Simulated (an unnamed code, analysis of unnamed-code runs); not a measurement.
# Charge state −1 of Be_B in BP (F-43m)

Wanted: the geometry of Be_B at charge −1 in BP (F-43m), and the states that it brings. We take a cell of 64 host atoms with 1 B taken out and 1 Be put in.

Method: plane-wave PAW DFT, r2SCAN; relaxation and single points of a defect supercell at fixed charge in a uniform background, in the unnamed code.

### 1. The structure

The cell holds 64 atoms: 31 B, 32 P and 1 Be. Its edges and angles: a = 9.073 Å, b = 9.073 Å, c = 9.073 Å, α = 90.0°, β = 90.0°, γ = 90.0°. It derives from BP (space group F-43m). Nearest the centre at fractional (0.500, 0.500, 0.500): Be57 at 0.00 Å, P8 at 1.96 Å, P46 at 1.96 Å, P31 at 1.96 Å, P53 at 1.96 Å, B58 at 3.21 Å, B60 at 3.21 Å, B59 at 3.21 Å. The cell carries charge −1.

Screening for the image-charge correction: ε∞ = 9.30, ε0 = 9.45, computed on the host (DFPT, PBEsol, on the LDA cell), and a cell off the functional's own equilibrium shifts the ionic part.

The cell's shortest repeat is 9.1 Å.

### 2. Relaxation, r2SCAN

Each atom starts 0.05 Å or so off its site in a random direction: a symmetric start keeps its symmetry, and would miss off-centre moves and Jahn–Teller distortions. Forces are taken at the zone centre alone. The cell holds 1 electron more than the neutral one, with a uniform background that keeps it neutral on the whole.

Contents of qm1.relax_smeared/input.yaml:

```yaml
crystal:
  lattice:
    - [9.07280782, 0.0, 0.0]
    - [0.0, 0.0, -9.07280782]
    - [0.0, 9.07280782, 0.0]
  atoms:
    - { symbol: B, position: [0.0, 0.0, 0.0] }
    - { symbol: B, position: [0.0, 0.25, 0.25] }
    - { symbol: B, position: [0.25, 0.0, 0.25] }
    - { symbol: B, position: [0.25, 0.25, 0.0] }
    - { symbol: P, position: [0.125, 0.125, 0.375] }
    - { symbol: P, position: [0.125, 0.375, 0.125] }
    - { symbol: P, position: [0.375, 0.125, 0.125] }
    - { symbol: P, position: [0.375, 0.375, 0.375] }
    - { symbol: B, position: [0.0, 0.0, 0.5] }
    - { symbol: B, position: [0.0, 0.25, 0.75] }
    - { symbol: B, position: [0.25, 0.0, 0.75] }
    - { symbol: B, position: [0.25, 0.25, 0.5] }
    - { symbol: P, position: [0.125, 0.125, 0.875] }
    - { symbol: P, position: [0.125, 0.375, 0.625] }
    - { symbol: P, position: [0.375, 0.125, 0.625] }
    - { symbol: P, position: [0.375, 0.375, 0.875] }
    - { symbol: B, position: [0.0, 0.5, 0.0] }
    - { symbol: B, position: [0.0, 0.75, 0.25] }
    - { symbol: B, position: [0.25, 0.5, 0.25] }
    - { symbol: B, position: [0.25, 0.75, 0.0] }
    - { symbol: P, position: [0.125, 0.625, 0.375] }
    - { symbol: P, position: [0.125, 0.875, 0.125] }
    - { symbol: P, position: [0.375, 0.625, 0.125] }
    - { symbol: P, position: [0.375, 0.875, 0.375] }
    - { symbol: B, position: [0.0, 0.5, 0.5] }
    - { symbol: B, position: [0.0, 0.75, 0.75] }
    - { symbol: B, position: [0.25, 0.5, 0.75] }
    - { symbol: B, position: [0.25, 0.75, 0.5] }
    - { symbol: P, position: [0.125, 0.625, 0.875] }
    - { symbol: P, position: [0.125, 0.875, 0.625] }
    - { symbol: P, position: [0.375, 0.625, 0.625] }
    - { symbol: P, position: [0.375, 0.875, 0.875] }
    - { symbol: B, position: [0.5, 0.0, 0.0] }
    - { symbol: B, position: [0.5, 0.25, 0.25] }
    - { symbol: B, position: [0.75, 0.0, 0.25] }
    - { symbol: B, position: [0.75, 0.25, 0.0] }
    - { symbol: P, position: [0.625, 0.125, 0.375] }
    - { symbol: P, position: [0.625, 0.375, 0.125] }
    - { symbol: P, position: [0.875, 0.125, 0.125] }
    - { symbol: P, position: [0.875, 0.375, 0.375] }
    - { symbol: B, position: [0.5, 0.0, 0.5] }
    - { symbol: B, position: [0.5, 0.25, 0.75] }
    - { symbol: B, position: [0.75, 0.0, 0.75] }
    - { symbol: B, position: [0.75, 0.25, 0.5] }
    - { symbol: P, position: [0.625, 0.125, 0.875] }
    - { symbol: P, position: [0.625, 0.375, 0.625] }
    - { symbol: P, position: [0.875, 0.125, 0.625] }
    - { symbol: P, position: [0.875, 0.375, 0.875] }
    - { symbol: B, position: [0.5, 0.5, 0.0] }
    - { symbol: B, position: [0.5, 0.75, 0.25] }
    - { symbol: B, position: [0.75, 0.5, 0.25] }
    - { symbol: B, position: [0.75, 0.75, 0.0] }
    - { symbol: P, position: [0.625, 0.625, 0.375] }
    - { symbol: P, position: [0.625, 0.875, 0.125] }
    - { symbol: P, position: [0.875, 0.625, 0.125] }
    - { symbol: P, position: [0.875, 0.875, 0.375] }
    - { symbol: Be, position: [0.5, 0.5, 0.5] }
    - { symbol: B, position: [0.5, 0.75, 0.75] }
    - { symbol: B, position: [0.75, 0.5, 0.75] }
    - { symbol: B, position: [0.75, 0.75, 0.5] }
    - { symbol: P, position: [0.625, 0.625, 0.875] }
    - { symbol: P, position: [0.625, 0.875, 0.625] }
    - { symbol: P, position: [0.875, 0.625, 0.625] }
    - { symbol: P, position: [0.875, 0.875, 0.875] }
  host:
    repeats: [2, 2, 2]
    atoms:
      - { symbol: B, position: [0.0, 0.0, 0.0] }
      - { symbol: B, position: [0.0, 0.5, 0.5] }
      # ... 6 more atoms of the perfect host
total_charge: -1
basis:
  ecutwfc: 500
  xc_grid: 2
hamiltonian:
  xc: r2scan
kpoints:
  mp_grid: { grid: [1, 1, 1] }
scf:
  occupations: { method: fermi_dirac, width: 0.01 }
  max_iter: 80
output:
  forces: true
  charged_corrections:
    epsilon: 9.3
    static_epsilon: 9.45
    defect_position: [0.5, 0.5, 0.5]
relax:
  f_tol: 0.01
  max_steps: 80
  random_displacement: { amplitude: 0.05, seed: 5043 }
checkpoint:
  write: "../qm1.relax_smeared.run"
  compress: false
  write_wavefunctions: true
  write_every: 100000
```

The run is started by

```
dft run input.yaml --threads 4 --pin off --max-ram 7536MiB --backend cpu --events-out ev --progress --plain --runs-dir out
```

Numbers of over 12 decimals in the logs are rounded to 6 here.

The log of the run:

```text
[... repeated set-up lines and file paths are left out, and long positions are rounded to six places ...]
Engine: dft, aarch64-unknown-linux-gnu
Pseudopotentials: kind: paw
Pseudopotential: B, paw, valence charge 3, recommended cutoff 500 eV (meta_gga), B.paw
Pseudopotential: P, paw, valence charge 5, recommended cutoff 500 eV (meta_gga), P.paw
Pseudopotential: Be, paw, valence charge 2, recommended cutoff 500 eV (meta_gga), Be.paw
Functional definition: r2SCAN
  parameter k0 = 0.174
  parameter k1 = 0.065
  parameter a1 = 4.9479
  exchange = r2scan_x(k0 = k0, k1 = k1, a1 = a1)
  correlation = r2scan_c
Crystal: 64 atoms, lattice volume = 746.836 Å³
Basis set: ecut = 500 eV, 18949 PW (Γ), exchange–correlation on 144×144×144 points (8 copies of the dense FFT grid, shifted against one another)
Bands: 192, of which v1, the nominal top of the filled ones, is band 128 counted from 1 (127 counted from 0)
Symmetry: 1 space group operations
k-points: 1
Non-local potential: B, projectors of the file, l = 0: 2, l = 1: 2, l = 2: 1
Non-local potential: P, projectors of the file, l = 0: 2, l = 1: 2, l = 2: 2
Non-local potential: Be, projectors of the file, l = 0: 2, l = 1: 2, l = 2: 1
PAW form: soft (Blöchl's): semilocal exchange-correlation on the pseudo side does not see the compensation charge
PAW frozen core: B, regenerated for the run's functional (the file was generated under x = pbe(κ = 0.804, μ = 0.219515), c = pbe(β = 0.066725))
PAW frozen core: P, regenerated for the run's functional (the file was generated under x = pbe(κ = 0.804, μ = 0.219515), c = pbe(β = 0.066725))
PAW frozen core: Be, regenerated for the run's functional (the file was generated under x = pbe(κ = 0.804, μ = 0.219515), c = pbe(β = 0.066725))
PAW one-centre angular grid: B, 302 points (default); XC on 160 Gauss nodes
PAW one-centre angular grid: P, 302 points (default); XC on 160 Gauss nodes
PAW one-centre angular grid: Be, 302 points (default); XC on 255 of its mesh's 2635 points in the sphere
Initial density: superposition of atomic densities (neutral atoms scaled as one to the charged cell's electrons: chi_scale 0, normalization atom), corrected by the library's trained network
Initial wavefunctions: pseudopotential atomic-orbital guess
Functional: x = r2scan, c = r2scan; τ floored in thin density (d = 2e-4 eV/Å³)
SCF iter   1: F=—  HF=-29249.891254 eV  |F-HF|=—  |Δ(HF+E_count)|=         —  Δρ=5.72e-3  dr2=1.52e-1  dr2_τ=4.56e0  ethr=1.77e-3  ⟨swp⟩=7.0  Hψ=977  notcnv=0  defer=26
preconditioner: auto → Resta (q_TF=auto, 2.282 Å⁻¹)  ε∞=4.6  [insulator: Δε(μ)=1.109 eV  Ē_g=11.386 eV  σ=0.010 eV  W_gap=1.00  n_scr=146 (ndim 8)  ℏωp=21.7 eV  f_vac=0.000  D(μ)=0.00/eV (n_scr^D=0)  ε∞_Penn≈4.6]
SCF iter   2: F=—  HF=-29251.191710 eV  |F-HF|=—  |Δ(HF+E_count)|=    1.30e0  Δρ=4.02e-3  dr2=6.27e-2  dr2_τ=1.23e-3  ethr=5.94e-5  ⟨swp⟩=3.0  Hψ=357  notcnv=0  defer=60
SCF iter   3: F=—  HF=-29251.201991 eV  |F-HF|=—  |Δ(HF+E_count)|=   1.03e-2  Δρ=6.31e-4  dr2=2.90e-3  dr2_τ=9.58e-4  ethr=2.45e-5  ⟨swp⟩=3.0  Hψ=264  notcnv=0  defer=60
SCF iter   4: F=—  HF=-29251.202024 eV  |F-HF|=—  |Δ(HF+E_count)|=   3.28e-5  Δρ=2.65e-4  dr2=3.30e-4  dr2_τ=3.47e-5  ethr=1.13e-6  ⟨swp⟩=2.0  Hψ=225  notcnv=0  defer=60
SCF iter   5: F=—  HF=-29251.202651 eV  |F-HF|=—  |Δ(HF+E_count)|=   6.28e-4  Δρ=3.48e-5  dr2=1.12e-5  dr2_τ=7.92e-7  ethr=1.29e-7  ⟨swp⟩=2.0  Hψ=243  notcnv=0  defer=60
SCF iter   6: F=-29251.202655 eV  HF=-29251.202655 eV  |F-HF|=4.36e-8  |Δ(HF+E_count)|=   3.69e-6  Δρ=1.17e-5  dr2=9.50e-7  dr2_τ=1.06e-7  ethr=9.77e-10  ⟨swp⟩=5.0  Hψ=583  notcnv=0
SCF 1 converged in 6 iterations: F = -29251.202655 eV  dr2 = 9.50e-7
  greatest PAW one-centre occupation: 0.777 electrons in one spin orbital (limit 2), on the P atom at site 52 (counted from 0), in its partial waves of l = 0
relax step   1: F+E_penalty+E_count = -29251.20265507 eV  Δ(F+E_penalty+E_count) = +0.000e0 eV  max|allowed force component| = 2.552e0 eV/Å  Δτ_max = 0.0000 Å  (6 SCF iters, dr2 threshold 2.50e-6 eV, accepted)
[... the SCF cycles and remarks between the steps are left out from here to the last step ...]
relax step   2: F+E_penalty+E_count = -29252.81539180 eV  Δ(F+E_penalty+E_count) = -1.613e0 eV  max|allowed force component| = 1.198e0 eV/Å  Δτ_max = 0.0796 Å  (5 SCF iters, dr2 threshold 1.00e-4 eV, accepted)
relax step   3: F+E_penalty+E_count = -29253.23543082 eV  Δ(F+E_penalty+E_count) = -4.200e-1 eV  max|allowed force component| = 3.018e-2 eV/Å  Δτ_max = 0.0471 Å  (5 SCF iters, dr2 threshold 8.97e-5 eV, accepted)
relax step   4: F+E_penalty+E_count = -29253.23543133 eV  Δ(F+E_penalty+E_count) = -5.127e-7 eV  max|allowed force component| = 3.032e-2 eV/Å  Δτ_max = 0.0000 Å  (3 SCF iters, accepted)
SCF iter   1: F=—  HF=-29253.235518 eV  |F-HF|=—  |Δ(HF+E_count)|=         —  Δρ=2.41e-4  dr2=3.93e-4  dr2_τ=1.66e-4  ethr=2.18e-6  ⟨swp⟩=6.0  Hψ=540  notcnv=0  defer=58
SCF iter   2: F=—  HF=-29253.235576 eV  |F-HF|=—  |Δ(HF+E_count)|=   5.77e-5  Δρ=1.30e-4  dr2=9.14e-5  dr2_τ=8.70e-7  ethr=1.53e-7  ⟨swp⟩=3.0  Hψ=310  notcnv=0  defer=58
SCF iter   3: F=—  HF=-29253.236139 eV  |F-HF|=—  |Δ(HF+E_count)|=   5.64e-4  Δρ=1.87e-5  dr2=1.55e-6  dr2_τ=8.09e-8  ethr=3.57e-8  ⟨swp⟩=2.0  Hψ=221  notcnv=0  defer=58
SCF iter   4: F=-29253.236140 eV  HF=-29253.236140 eV  |F-HF|=1.94e-8  |Δ(HF+E_count)|=   5.65e-7  Δρ=3.08e-6  dr2=5.31e-8  dr2_τ=2.13e-9  ethr=3.91e-11  ⟨swp⟩=6.0  Hψ=672  notcnv=0
SCF 5 converged in 4 iterations: F = -29253.236140 eV  dr2 = 5.31e-8
relax step   5: F+E_penalty+E_count = -29253.23614002 eV  Δ(F+E_penalty+E_count) = -7.087e-4 eV  max|allowed force component| = 1.077e-3 eV/Å  Δτ_max = 0.0027 Å  (4 SCF iters, accepted)
NSCF: frozen V_eff on 1 k-points
the band table was solved once a step of the walk had ended and its energy, with any forces and stress, was formed, with the checks that follow a solve (1084 applications of the Hamiltonian). They found nothing against the state; [...]
iter 1 solved again at ethr=2.07e-11 eV; its pass at ethr=3.10e-3 eV (dr2=5.31e-8 eV) is discarded
SCF iter   1: F=—  HF=-29253.236140 eV  |F-HF|=—  |Δ(HF+E_count)|=         —  Δρ=3.08e-6  dr2=5.31e-8  dr2_τ=2.13e-9  ethr=2.07e-11  ⟨swp⟩=1.0  Hψ=534  notcnv=0
SCF iter   2: F=-29253.236140 eV  HF=-29253.236140 eV  |F-HF|=1.14e-8  |Δ(HF+E_count)|=   1.63e-8  Δρ=1.90e-6  dr2=1.83e-8  dr2_τ=2.97e-10  ethr=2.07e-11  ⟨swp⟩=3.0  Hψ=434  notcnv=0
SCF 6 converged in 2 iterations: F = -29253.236140 eV  dr2 = 1.83e-8
NSCF: frozen V_eff on 1 k-points
the band table was solved once a step of the walk had ended and its energy, with any forces and stress, was formed, with the checks that follow a solve (745 applications of the Hamiltonian). They found nothing against the state; [...]
SCF converged after 2 iterations
Free energy (F): -29253.236140 eV
Harris-Foulkes:  -29253.236140 eV  (|F-HF|=1.14e-8)
Internal energy: -29253.236140 eV  (E = F + TS)
E sigma→0 (E₀):  -29253.236140 eV
Fermi energy:    10.057302 eV
--- Per-component energies (eV) ---
  E_band       = 633.206498
  E_kinetic    = 3914.327304
  E_local      = -2171.187544  (includes V_loc(G=0)·N_el)
  E_nonlocal   = 1408.879351
  E_hartree    = 564.454997
  E_xc         = -2920.337821
  E_vxc        = -3465.360552  (∫ρ·V_xc dr)
  E_paw        = -20969.726841  (= ΣΔE_a)
  E_vpaw       = -340.085418  (= ΣTr[D̂ρ^β])
  E_aug_tail   = -0.000032  (compensation charges beyond the density's cutoff)
  E_vtau       = 157.723297  (kinetic-family band-sum trace: ∫τ·v_τ [+ j·A + Jᵃ·Aᵃ] dr)
  E_ewald      = -9076.154874
  E_core_change = -3.490680  (= ΣΔE_core)
  E_smearing   = -0.000000  (= −TS)
  E_closure    = 0.000000  (closes the sum)
  E_deformation_potential = -16.261894  (in the stress; not in F)
  Σ components = -29253.236140   (vs F -29253.236140, Δ=0.00e0)
--- Forces (eV/Å), atoms counted from 1 ---
  atom   1  B      0.00027013     0.00006896     0.00039278
  atom   2  B      0.00061357    -0.00049321    -0.00045053
  [... 5 atoms left out ...]
  atom   8  P     -0.00042879    -0.00002274    -0.00010005
  [... 3 atoms left out ...]
  atom  12  B     -0.00030626     0.00006351     0.00012461
  [... 6 atoms left out ...]
  atom  19  B      0.00072498     0.00060995     0.00017737
  [... 7 atoms left out ...]
  atom  27  B      0.00074182    -0.00033822    -0.00056310
  [... 3 atoms left out ...]
  atom  31  P     -0.00027148    -0.00025696     0.00035594
  [... 10 atoms left out ...]
  atom  42  B     -0.00062413     0.00002160    -0.00080933
  [... 1 atom left out ...]
  atom  44  B     -0.00107850     0.00021329    -0.00060842
  [... 1 atom left out ...]
  atom  46  P      0.00041618    -0.00021251     0.00006907
  [... 6 atoms left out ...]
  atom  53  P     -0.00017714    -0.00032729    -0.00052292
  [... 3 atoms left out ...]
  atom  57  Be     0.00037559     0.00007556     0.00009489
  [... 7 atoms left out ...]
  max |Σ_I F_I| component: 1.19e-3 eV/Å
--- Charged-cell corrections in eV (Makov–Payne, q = -1.000 e, ε = 9.450) ---
  F (periodic)     = -29253.236140  (uncorrected; the corrections below are reported, never added to it)
  E_corr1          = +0.238261  (monopole, q²α_M/2εL)
  F Makov-Payne    = -29252.997879  (F + E_corr1; no measured alignment; for a localised charge, not one spread in a band: unchecked)
  no potential alignment in this run, which stands beside a crystal: run the host's input off dft write-host-input, and read the two finished runs by dft place-levels (neither reads a slab, a wire or a sheet, whose cell leaves a vacuum)
--- Band table (eV) ---
  k-point 0: bands = ["-7.0439", "-5.5522", "-5.5522", "-5.4968", [... 184 left out ...] "16.1668", "16.1668", "16.1668", "16.3903"]
--- Relaxed structure (5 steps of the walk, 5 accepted, 0 SCFs on fresh bases) ---
  F+E_penalty+E_count = -29253.23614002 eV   max|allowed force component| = 1.077e-3 eV/Å
  atoms:
    - { symbol: B, position: [-0.000152, 0.000313, 0.000164] }
    - { symbol: B, position: [-0.000272, 0.250422, 0.250284] }
    [... 5 atoms left out ...]
    - { symbol: P, position: [0.370017, 0.370478, 0.370322] }
    [... 3 atoms left out ...]
    - { symbol: B, position: [0.248135, 0.248591, 0.498752] }
    [... 6 atoms left out ...]
    - { symbol: B, position: [0.248119, 0.498898, 0.248434] }
    [... 7 atoms left out ...]
    - { symbol: B, position: [0.248125, 0.501718, 0.751891] }
    [... 3 atoms left out ...]
    - { symbol: P, position: [0.370012, 0.630150, 0.630004] }
    [... 10 atoms left out ...]
    - { symbol: B, position: [0.501269, 0.248574, 0.751892] }
    [... 1 atom left out ...]
    - { symbol: B, position: [0.751577, 0.248585, 0.501575] }
    [... 1 atom left out ...]
    - { symbol: P, position: [0.629680, 0.370470, 0.629999] }
    [... 6 atoms left out ...]
    - { symbol: P, position: [0.629689, 0.630145, 0.370335] }
    [... 3 atoms left out ...]
    - { symbol: Be, position: [0.499844, 0.500312, 0.500166] }
    [... 7 atoms left out ...]
```

It took 29 s on 4 threads of Arm Neoverse V2, shared host; peak memory 1.1 GiB; 1.8 min of CPU time.

Step by step:

```
step  energy less that of the first step (eV)  largest force component (eV/Å)
   1                                   0.0000                          2.5518
   2                                  -1.6127                          1.1978
   3                                  -2.0328                          0.0302
   4                                  -2.0328                          0.0303
   5                                  -2.0335                          0.0011
```

The atoms that moved most (Å, from the sites as typed, ahead of the random displacement, the mean shift of all atoms taken out):

```
atom      dx      dy      dz  length
 P31  -0.044   0.044  -0.044   0.076
  P8  -0.044  -0.044   0.044   0.076
 P46   0.044   0.044   0.044   0.076
 P53   0.044  -0.044  -0.044   0.076
 B42   0.013   0.016   0.016   0.026
 B60   0.016  -0.013  -0.016   0.026
 B19  -0.016  -0.016   0.013   0.026
 B44   0.016   0.013   0.016   0.026
```

The largest force component ends at 0.0011 eV/Å, within the tolerance of 0.01 eV/Å. The energy fell by 2.03 eV, counted from the randomly displaced start.

Neighbours of Be57 at the end:

```
atom  distance (Å)
  P8         2.040
 P31         2.040
 P53         2.040
 P46         2.040
 B12         3.230
 B59         3.230
 B28         3.230
 B58         3.230
 B27         3.230
 B50         3.230
 B51         3.230
 B34         3.230
 B19         3.230
 B44         3.230
 B42         3.230
 B60         3.230
```

(Part 1 of 3 ends here.)

[Logs are printed without paths, hosts, clocks, repeated set-up lines and the standing remarks that a program may print on its own settings, such as how far it seeks lower states.]

[Hosts, paths, dates, database ids (printed as entryN), source tags and the programs' standing remarks are cut or masked in the printed files.]

[A defect's name tells the site on which it was built; relaxed atoms can leave that site.]

[For some hosts the program warned that the k-mesh of the response run may be too coarse for force constants and the static dielectric constant; such warnings are not shown here.]
